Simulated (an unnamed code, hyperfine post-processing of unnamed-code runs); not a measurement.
# A contact shift by hand: 23Na in NaCrGe2O6

A spin-polarised calculation (DFT, PBEsol+U, plane-wave PAW, default files (PAW set soft_2), collinear spin, scalar-relativistic; the unnamed code) with all Cr moments parallel (S = 1.5 each) puts a spin density ρ↑ − ρ↓ of 0.05047 e/Å³, counted along the moments, at one Na nucleus (3 Cr through links of 97 to 102° (6)). Take g = 2, spin-only moments and Θ = 0 K (a pure Curie law); γ/2π of 23Na is 11.2688 MHz/T.

**Task.** Find the contact field, the hyperfine constant and the contact shift at 320 K and 400 K, supposing that the crystal is a paramagnet with these local moments at both.

1. A spin density ρ_s carries a moment density μB ρ_s, and the contact field is B_c = (2μ₀/3) μB ρ_s. For 1 e/Å³ that is 7.769 T, so B_c = 0.3921 T.

2. With H = A S·I summed over the ions, A = γB_c/(2πS) = 11.2688 × 0.3921 / 1.5 = 2.95 MHz.

3. In a field B0 the paramagnet reaches only a fraction of saturation, M/M_sat = g μB (S + 1) B0 / [3 k_B (T − Θ)]. At 320 K this is 3.4985e-03 per tesla, or 2.47 % at 7.05 T.

4. The shift is that fraction of B_c over B0, so B0 drops out: δ = 0.3921 × 3.4985e-03 × 10⁶ = 1370 ppm at 320 K.

5. At 400 K it scales by (320 − Θ)/(400 − Θ) = 0.800, to 1100 ppm.

6. The sign says that the spin at the nucleus is parallel to the Cr moments, as where half-filled orbitals delocalise onto the site. Over this level and the 2 others of the session's ladder with the same moment and an open gap (any hybrids aside), the field runs from 0.392 to 0.428 T. Spin flips in this cell gave a rough Θ of 48 K, not relied on, which would scale the first shift by 1.18. Orbital and pseudocontact parts are not included.

Cost of the run (unnamed code, SCF and fields at the nuclei, PBEsol+U, spin-polarised, NaCrGe2O6, 20 atoms, k-mesh 4×4×5, cutoff 420 eV): 17 s of wall time on 4 threads of Intel Xeon 6975P-C (Granite Rapids), shared host.

[Hosts, paths, dates, database ids (printed as entryN), source tags and the programs' standing remarks are cut or masked in the printed files.]
